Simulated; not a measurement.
# Quasiparticle gap of CaTiO3 (I4/mcm), part 2 of 2

Wanted: the gap of CaTiO3 (I4/mcm) with a many-body correction, and the time that it takes.

HSE06, then G0W0 on it, plane waves, PAW. Known limits of the many-body steps: finite bands, screening cutoff and k mesh; no spin-orbit coupling in G0W0.

So far. Step 2 (HSE06 levels on the mesh and at listed points): Over mesh and listed points the gap is 3.417 eV, direct, at k = Γ.

In doubt: masses and optical values from hybrid runs of this build are listed as unsure (step 3), which bears on the screening that GW takes from such a start.

**3. G0W0 on the 4×4×4 mesh**

G0W0 replaces the xc potential by a self-energy built once from the orbitals of the start. Levels are corrected in the window of bands that the input names, at points of the mesh.

This step: G0W0 on HSE06, plane waves, PAW.

Input file input.yaml:

```yaml
crystal:
  lattice:
    - [-2.7492, 2.7492, 3.8914]
    - [2.7492, -2.7492, 3.8914]
    - [2.7492, 2.7492, -3.8914]
  atoms:
    - { symbol: Ca, position: [0.75, 0.25, 0.5] }
    - { symbol: Ca, position: [0.25, 0.75, 0.5] }
    - { symbol: Ti, position: [0.0, 0.0, 0.0] }
    - { symbol: Ti, position: [0.5, 0.5, 0.0] }
    - { symbol: O, position: [0.25, 0.25, 0.0] }
    - { symbol: O, position: [0.75, 0.75, 0.0] }
    - { symbol: O, position: [0.7284, 0.2284, 0.9568] }
    - { symbol: O, position: [0.2284, 0.2716, 0.5] }
    - { symbol: O, position: [0.2716, 0.7716, 0.0432] }
    - { symbol: O, position: [0.7716, 0.7284, 0.5] }
kpoints:
  mp_grid: { grid: [4, 4, 4] }
hamiltonian:
  xc: hse06
  pseudopotentials: { kind: paw, source: dft }
scf:
  occupations: { method: fixed }
gw:
  n_empty_bands: 699
  ecut_chi: 190.0
  qp_bands: [v3, c3]
  qp_kpoints: band_edges
  screening: { model: contour_deformation }
```

Launch:

```bash
$ dft run input.yaml --threads 4 --pin off --max-ram 138240MiB --backend cuda --events-out ev --progress --plain --runs-dir out --devices 1 --max-vram 26GiB
```

Numbers of over 12 decimals in the logs are rounded to 6 here.

The program printed:

```text
GPUs: using 1 of 1 available (devices: 1).
[...]
GPU FFT provider: cuFFT
GPU libraries: cuBLAS 13.8.2, cuFFT 12.4.0, cuSOLVER 12.3.4
Crystal: 10 atoms, lattice volume = 117.646 Å³
Basis set: ecut = 930 eV, 7631 PW (Γ)
Bands: 50, of which v1, the nominal top of the filled ones, is band 40 counted from 1 (39 counted from 0)
Symmetry: 16 space group operations
[...]
k-points: 13 of 64
[...]
GPU buffer pool allocated for 262144 grid points (all kernels)
[...]
SCF iter   1: F=—  HF=-12057.846312 eV  |F-HF|=—  |Δ(HF+E_count)|=         —  Δρ=9.23e-2  dr2=1.39e1  ethr=1.00e-1  ⟨swp⟩=6.6  Hψ=2200  notcnv=0
[...]
SCF iter   8: F=-12053.963389 eV  HF=-12053.963453 eV  |F-HF|=6.44e-5  |Δ(HF+E_count)|=   1.54e-5  Δρ=2.25e-4  dr2=7.30e-5  ethr=5.20e-7  ⟨swp⟩=4.7  Hψ=1840  notcnv=0  defer=1
SCF 1 stopped early in 8 iterations: F = -12053.963389 eV  dr2 = 7.30e-5
[...]
GPU FFT provider: cuFFT
GPU libraries: cuBLAS 13.8.2, cuFFT 12.4.0, cuSOLVER 12.3.4
[...]
GPU buffer pool allocated for 262144 grid points (all kernels)
[...]
Frozen-core exchange: fock
SCF iter   1: F=—  HF=-12054.027005 eV  |F-HF|=—  |Δ(HF+E_count)|=         —  Δρ=2.73e-2  dr2=1.27e0  ethr=9.13e-7  ⟨swp⟩=8.5  Hψ=3950  notcnv=0
[...]
SCF iter   7: F=-12053.742373 eV  HF=-12053.742374 eV  |F-HF|=1.12e-6  |Δ(HF+E_count)|=   5.54e-5  Δρ=5.63e-5  dr2=7.47e-6  ethr=2.43e-7  ⟨swp⟩=3.2  Hψ=1719  notcnv=0
SCF 2 stopped early in 7 iterations: F = -12053.742373 eV  dr2 = 7.47e-6
[...]
hybrid outer 1: dexx = +6.924e-2 eV, tail = 4.26e-5 eV
GPU FFT provider: cuFFT
GPU libraries: cuBLAS 13.8.2, cuFFT 12.4.0, cuSOLVER 12.3.4
GPU buffer pool allocated for 262144 grid points (all kernels)
[...]
Frozen-core exchange: fock
SCF iter   1: F=—  HF=-12053.741557 eV  |F-HF|=—  |Δ(HF+E_count)|=         —  Δρ=1.26e-4  dr2=2.04e-5  ethr=2.66e-7  ⟨swp⟩=5.0  Hψ=1683  notcnv=0
[...]
SCF iter   4: F=-12053.741552 eV  HF=-12053.741552 eV  |F-HF|=5.76e-9  |Δ(HF+E_count)|=   1.11e-7  Δρ=2.64e-6  dr2=6.60e-8  ethr=8.55e-12  ⟨swp⟩=4.2  Hψ=3403  notcnv=0
SCF 3 converged in 4 iterations: F = -12053.741552 eV  dr2 = 6.60e-8
[...]
NSCF: frozen V_eff on 13 k-points
Exchange-term sweep: 0 of 13 (spin, k) points
Exchange-term sweep: 1 of 13 (spin, k) points
Exchange-term sweep: 2 of 13 (spin, k) points
Exchange-term sweep: 3 of 13 (spin, k) points
Exchange-term sweep: 4 of 13 (spin, k) points
Exchange-term sweep: 5 of 13 (spin, k) points
Exchange-term sweep: 6 of 13 (spin, k) points
Exchange-term sweep: 7 of 13 (spin, k) points
Exchange-term sweep: 8 of 13 (spin, k) points
Exchange-term sweep: 9 of 13 (spin, k) points
Exchange-term sweep: 10 of 13 (spin, k) points
Exchange-term sweep: 11 of 13 (spin, k) points
Exchange-term sweep: 12 of 13 (spin, k) points
Exchange-term sweep: 13 of 13 (spin, k) points
G₀W₀ screening: q 1/13
[... further progress lines ...]
[...]
Free energy (F): -12053.741553 eV
Frozen-core exchange: fock
[...]
Internal energy: -12053.741553 eV  (E = F + TS)
E sigma→0 (E₀):  -12053.741553 eV
Fermi energy:    7.965301 eV
[...]
--- Band table (eV; the first three rows and the last of 13) ---
  k-point 0: bands = [... 36 lower, 7.5090, 7.8335, 7.9653, 7.9653, 11.3730, 11.3730, 11.3866, 13.5918, ... 1 higher]
  k-point 1: bands = [... 36 lower, 7.2554, 7.2806, 7.2923, 7.9460, 11.4510, 12.4519, 12.4760, 13.5677, ... 1 higher]
  k-point 2: bands = [... 36 lower, 6.1462, 7.1822, 7.2010, 7.9108, 11.5371, 13.3451, 13.3873, 13.4024, ... 1 higher]
  k-point 12: bands = [... 36 lower, 6.0280, 7.2355, 7.2355, 7.8386, 11.5665, 13.3382, 13.3382, 13.5561, ... 1 higher]
  guard bands above this table: 5 of the run's 50 bands. The solve was not asked for them (output.publish_guard_bands: true or output.eigenvalues: true publishes all)
--- G₀W₀: contour deformation, 6 samples at zero and on the imaginary axis and 2 off it, 64 q-points, 699 empty bands' worth ---
  eigenvalues of the whole cell's RPA ε∞ on this k-mesh (on a slab, of 1 + 4πα/V) = 4.3558, 4.3558, 4.3776; static W/v taken at q = 0 is 0.229197
  bands read: the sum over 739 bands ends inside a degenerate multiplet in 3 slots, whose members it reads at an even weight; the widest, k=0: bands 739 to 740 (counted from 1) at 1/2 each
  gw.qp_kpoints: band_edges: 11 of 13 stored k-points solved, in 1 pass; an edge of the gap read off the rows below is read off those points alone
    valence top: of the k-points left out ik 10 came nearest to being solved in a further pass, in band 40 (counted from 1, as in the quasiparticle table): it holds the edge there only if its correction is more favourable than any solved in that band by at least 0.504 eV; those differ by 0.038 eV
    conduction bottom: of the k-points left out ik 10 came nearest to being solved in a further pass, in band 41 (counted from 1, as in the quasiparticle table): it holds the edge there only if its correction is more favourable than any solved in that band by at least 1.012 eV; those differ by 0.035 eV
    ik  band        ε_KS         Σx   Σc(E_QP)       V_xc       Z   E_QP_lin       E_QP  E_QP is
     0    38      7.8335   -25.8005     3.9726   -21.8400  0.7589     7.8456     7.8456  root
     0    39      7.9653   -26.0044     3.9586   -22.0667  0.7594     7.9862     7.9862  root
     0    40      7.9653   -26.0044     3.9586   -22.0667  0.7594     7.9862     7.9862  root
     0    41     11.3730   -12.0775    -6.1503   -18.7499  0.7772    11.8982    11.8950  root
     0    42     11.3730   -12.0775    -6.1503   -18.7499  0.7772    11.8982    11.8950  root
     0    43     11.3866   -12.0408    -6.1919   -18.7551  0.7769    11.9122    11.9090  root
     1    38      7.2806   -26.1361     3.8510   -22.2811  0.7650     7.2765     7.2765  root
     1    39      7.2923   -26.0953     3.8350   -22.2555  0.7651     7.2874     7.2874  root
     1    40      7.9460   -25.9939     3.9793   -22.0347  0.7592     7.9660     7.9660  root
     1    41     11.4510   -12.1838    -6.2689   -18.9724  0.7745    11.9739    11.9707  root
     1    42     12.4519   -13.3672    -6.2544   -20.1519  0.7590    12.9861    12.9823  root
     1    43     12.4760   -13.4139    -6.2648   -20.2096  0.7583    13.0108    13.0069  root
     2    38      7.1822   -26.0655     3.8931   -22.1649  0.7642     7.1747     7.1747  root
     2    39      7.2010   -26.0455     3.8810   -22.1562  0.7643     7.1927     7.1927  root
     2    40      7.9108   -25.9189     3.9782   -21.9590  0.7591     7.9292     7.9292  root
     2    41     11.5371   -12.3555    -6.3882   -19.2610  0.7714    12.0578    12.0544  root
     2    42     13.3451   -14.4358    -6.6973   -21.6961  0.7441    13.9132    13.9081  root
     2    43     13.3873   -14.1843    -6.7092   -21.4126  0.7393    13.9109    13.9064  root
     3    38      7.5641   -25.5759     3.9833   -21.5919  0.7582     7.5635     7.5635  root
     3    39      7.5710   -25.5388     3.9819   -21.5572  0.7579     7.5712     7.5712  root
     3    40      7.7517   -25.8308     3.9984   -21.8406  0.7582     7.7600     7.7600  root
     3    41     11.9182   -12.5294    -6.2654   -19.3147  0.7690    12.4416    12.4381  root
     3    42     12.0050   -12.7476    -6.1955   -19.4691  0.7675    12.5346    12.5310  root
     3    43     12.0201   -12.7844    -6.2061   -19.5173  0.7670    12.5504    12.5468  root
     4    38      6.8091   -24.7446     4.0045   -20.7029  0.7531     6.7719     6.7719  root
     4    39      6.9498   -25.5280     3.8643   -21.6614  0.7590     6.9475     6.9475  root
     4    40      7.6666   -25.7008     3.9999   -21.7049  0.7579     7.6706     7.6706  root
     4    41     12.0753   -12.8975    -6.3668   -19.7842  0.7639    12.5988    12.5953  root
     4    42     13.1761   -13.5802    -6.6729   -20.7638  0.7457    13.6910    13.6868  root
     4    43     13.1944   -13.5818    -6.6474   -20.7471  0.7459    13.7165    13.7123  root
     5    38      7.0591   -25.2174     3.9782   -21.2258  0.7556     7.0458     7.0458  root
     5    39      7.3301   -25.5049     4.0480   -21.4442  0.7556     7.3175     7.3175  root
     5    40      7.3301   -25.5049     4.0480   -21.4442  0.7556     7.3175     7.3175  root
     5    41     12.9335   -13.0138    -6.7363   -20.2388  0.7511    13.4259    13.4222  root
     5    42     12.9335   -13.0138    -6.7363   -20.2388  0.7511    13.4259    13.4222  root
     5    43     13.0110   -13.0424    -6.6572   -20.2083  0.7512    13.5237    13.5197  root
     7    38      6.5519   -25.7204     3.8006   -21.8891  0.7633     6.5213     6.5213  root
     7    39      7.2984   -25.2250     3.9848   -21.2232  0.7562     7.2814     7.2814  root
     7    40      7.2984   -25.2250     3.9848   -21.2232  0.7562     7.2814     7.2814  root
     7    41     12.5640   -13.4712    -6.4692   -20.4635  0.7546    13.0910    13.0871  root
[...]
11    38      6.5807   -25.6978     3.7978   -21.8715  0.7630     6.5521     6.5521  root
    11    39      7.2951   -25.2701     3.9948   -21.2594  0.7560     7.2792     7.2792  root
    11    40      7.3091   -25.2382     3.9832   -21.2387  0.7563     7.2929     7.2929  root
    11    41     12.5300   -13.4624    -6.4499   -20.4361  0.7553    13.0577    13.0538  root
    11    42     12.5670   -13.5055    -6.4629   -20.4913  0.7544    13.0937    13.0898  root
    11    43     13.3748   -13.8771    -6.7380   -21.1311  0.7408    13.8951    13.8907  root
    12    38      7.2355   -26.0337     3.8845   -22.1428  0.7640     7.2291     7.2291  root
    12    39      7.2355   -26.0337     3.8845   -22.1428  0.7640     7.2291     7.2291  root
    12    40      7.8386   -25.8745     3.9940   -21.8939  0.7586     7.8521     7.8521  root
    12    41     11.5665   -12.3892    -6.4023   -19.3086  0.7707    12.0871    12.0837  root
    12    42     13.3382   -14.2027    -6.6821   -21.4029  0.7396    13.8606    13.8562  root
    12    43     13.3382   -14.2027    -6.6821   -21.4029  0.7396    13.8606    13.8562  root
```

Wall time 3.1 min (1 × NVIDIA H100 80GB HBM3 (shared by 3 runs) with 4 threads of AMD EPYC 7R13 (Zen 3), shared host); peak memory 4.3 GiB.

Numbers from this step:

| Property | Result |
| --- | --- |
| bands summed | 739 |
| RPA ε∞ on this mesh (eigenvalues) | 4.356, 4.356, 4.378 |
| plane waves in the screening matrix | 725 |
| q-points in the mesh | 64 |
| G0W0 gap over the corrected points | 3.909 eV |
| k of the valence top | 0, 0, 0 |
| k of the conduction bottom | 0, 0, 0 |
| starting gap on the mesh | 3.408 eV |
| Z at the valence top | 0.7594 |
| Z at the conduction bottom | 0.7772 |
| least direct G0W0 gap over the corrected points | 3.909 eV |

Over 11 of 13 irreducible mesh points the G0W0 gap is 3.909 eV, direct, at k = Γ. The HSE06 gap of this run on the mesh is 3.408 eV. The two states that bound the G0W0 gap lie that far apart at the start, so the correction of the gap is 3.909 − 3.408 = +0.501 eV. The start of this run differs from the step before in files (soft_1 PAW and hard PAW) and plane-wave cutoff (420 eV and 930 eV). The program's warnings for this run: metallic iterate.

Labels follow the order of the start: v1 is the top filled band, c1 the lowest empty one; levels that stay degenerate share a row, the window can cut a multiplet, doubted levels are not marked in this list, bands outside the window were not corrected, and the list may be a part of the corrected levels. The levels before and after the correction (eV, zero at the valence-band top of each column):

|  | conduction bottom | valence top |
| --- | --- | --- |
| HSE06 | 3.41 | 0.00 |
| G0W0 | 3.91 | 0.00 |

|  | level | occupation | energy (eV) |
| --- | --- | --- | --- |
| HSE06 | Γ v3 | 2 | -0.132 |
| HSE06 | Γ v2-v1 | 2 | 0.000 |
| HSE06 | Γ c1-c2 | 0 | 3.408 |
| HSE06 | Γ c3 | 0 | 3.421 |
| G0W0 | Γ v3 | 2 | -0.141 |
| G0W0 | Γ v2-v1 | 2 | 0.000 |
| G0W0 | Γ c1-c2 | 0 | 3.909 |
| G0W0 | Γ c3 | 0 | 3.923 |

The parts of the quasiparticle energy for the two states that bound the G0W0 gap, in eV on the run's own scale (QP = start + Σx + Σc − Vxc, with Σc at the quasiparticle energy):

| edge | k | band | start | Σx | Σc | Vxc | Z | QP |
| --- | --- | --- | --- | --- | --- | --- | --- | --- |
| valence top | Γ | 39 | 7.965 | −26.004 | 3.959 | −22.067 | 0.759 | 7.986 |
| conduction bottom | Γ | 41 | 11.373 | −12.078 | −6.150 | −18.750 | 0.777 | 11.895 |

For a hybrid start, Vxc holds its share of exact exchange.

**4. The runs together**

Each gap is the least one over the points named; times are wall times on shared hosts, not benchmarks. A G0W0 time includes the run's own self-consistent start. Runs with listed points see these and the mesh alone, so an edge that moves elsewhere is missed.

| level | mesh | files, cutoff | bands summed, screening | points | gap (eV) | valence top | conduction bottom | least direct gap (eV) | time |
| --- | --- | --- | --- | --- | --- | --- | --- | --- | --- |
| HSE06 | 4×4×4 | soft_1 PAW, 420 eV | - | mesh and listed points | 3.417 | Γ | Γ | 3.417 | 22 s |
| G0W0@HSE06 | 4×4×4 | hard PAW, 930 eV | 739, 190 eV | 11 of 13 irreducible mesh points | 3.909 | Γ | Γ | 3.909 | 3.1 min |

**5. Summary of results**

- HSE06 gap over mesh and listed points: 3.417 eV, direct, at k = Γ
- G0W0@HSE06 gap over 11 of 13 irreducible mesh points: 3.909 eV, direct, at k = Γ
- GW settings: 4×4×4 mesh, 699 empty bands, screening to 190 eV, hard PAW files
- known limits: finite bands, screening cutoff and k mesh; no spin-orbit coupling in G0W0

**Reading.** Over 11 of 13 irreducible mesh points the G0W0 gap is 3.909 eV, direct, at k = Γ. The HSE06 gap of this run on the mesh is 3.408 eV. The two states that bound the G0W0 gap lie that far apart at the start, so the correction of the gap is 3.909 − 3.408 = +0.501 eV. The valence state moves by 7.986 − 7.965 = +0.021 eV and the conduction state by 11.895 − 11.373 = +0.522 eV, on the run's own scale; how far single levels stand from their limit in bands is not shown. Both edges that HSE06 shows over mesh and listed points lie at k points where levels were corrected. Levels at other points were not corrected, so a lower G0W0 gap elsewhere in the zone is not ruled out. No second run with other bands and screening cutoff is shown, so the distance to the basis limit is not known. On another start, G0W0@LDA runs of this series (4×4×4 mesh, hard PAW; not shown as steps) give 3.539 eV with 348 bands and 110 eV, 3.592 eV with 739 bands and 190 eV, 3.633 eV with 1225 bands and 270 eV and 3.663 eV with 2018 bands and 380 eV. G0W0 on other starts in this series, not shown as steps and not all at these settings: 3.592 eV on LDA (4×4×4, hard PAW, 739 bands, 190 eV) and 4.177 eV on PBE0 (4×4×4, hard PAW, 739 bands, 190 eV). For the G0W0 step: the program's warnings for this run: metallic iterate. The G0W0 runs are scalar-relativistic. No pair of G0W0 runs that differ in the mesh alone is shown (4×4×4 is a supercell whose nearest images lie 22 Å apart), so the error from the mesh is not known here. G0W0 is shown with one set of atomic data (hard PAW), so the error from the files is not known here.

[Paths, hosts, dates, memory and timing lines, banners, echoed tables and standing remarks are left out of the program output.]

[Logs are printed without paths, hosts, clocks, repeated set-up lines and the standing remarks that a program may print on its own settings, such as how far it seeks lower states.]

[Runs of the session that timed out or met a known fault of the program may be left out.]

[Cells called generated may have been cut or substituted from an entry of the Crystallography Open Database or the Materials Project.]

[Hosts, paths, dates, database ids (printed as entryN), source tags and the programs' standing remarks are cut or masked in the printed files.]

[Where an RPA ε∞ is given, it is that of the G0W0 mesh and is not shown converged in it. Names of k-points follow the symmetry that the program found, which can be lower than the space group named. Band edges on a path are those of the sampled points; other points can move an edge, and change direct to indirect where valleys lie close.]

[Hybrid gaps are those of their k-mesh and are not shown converged in it.]
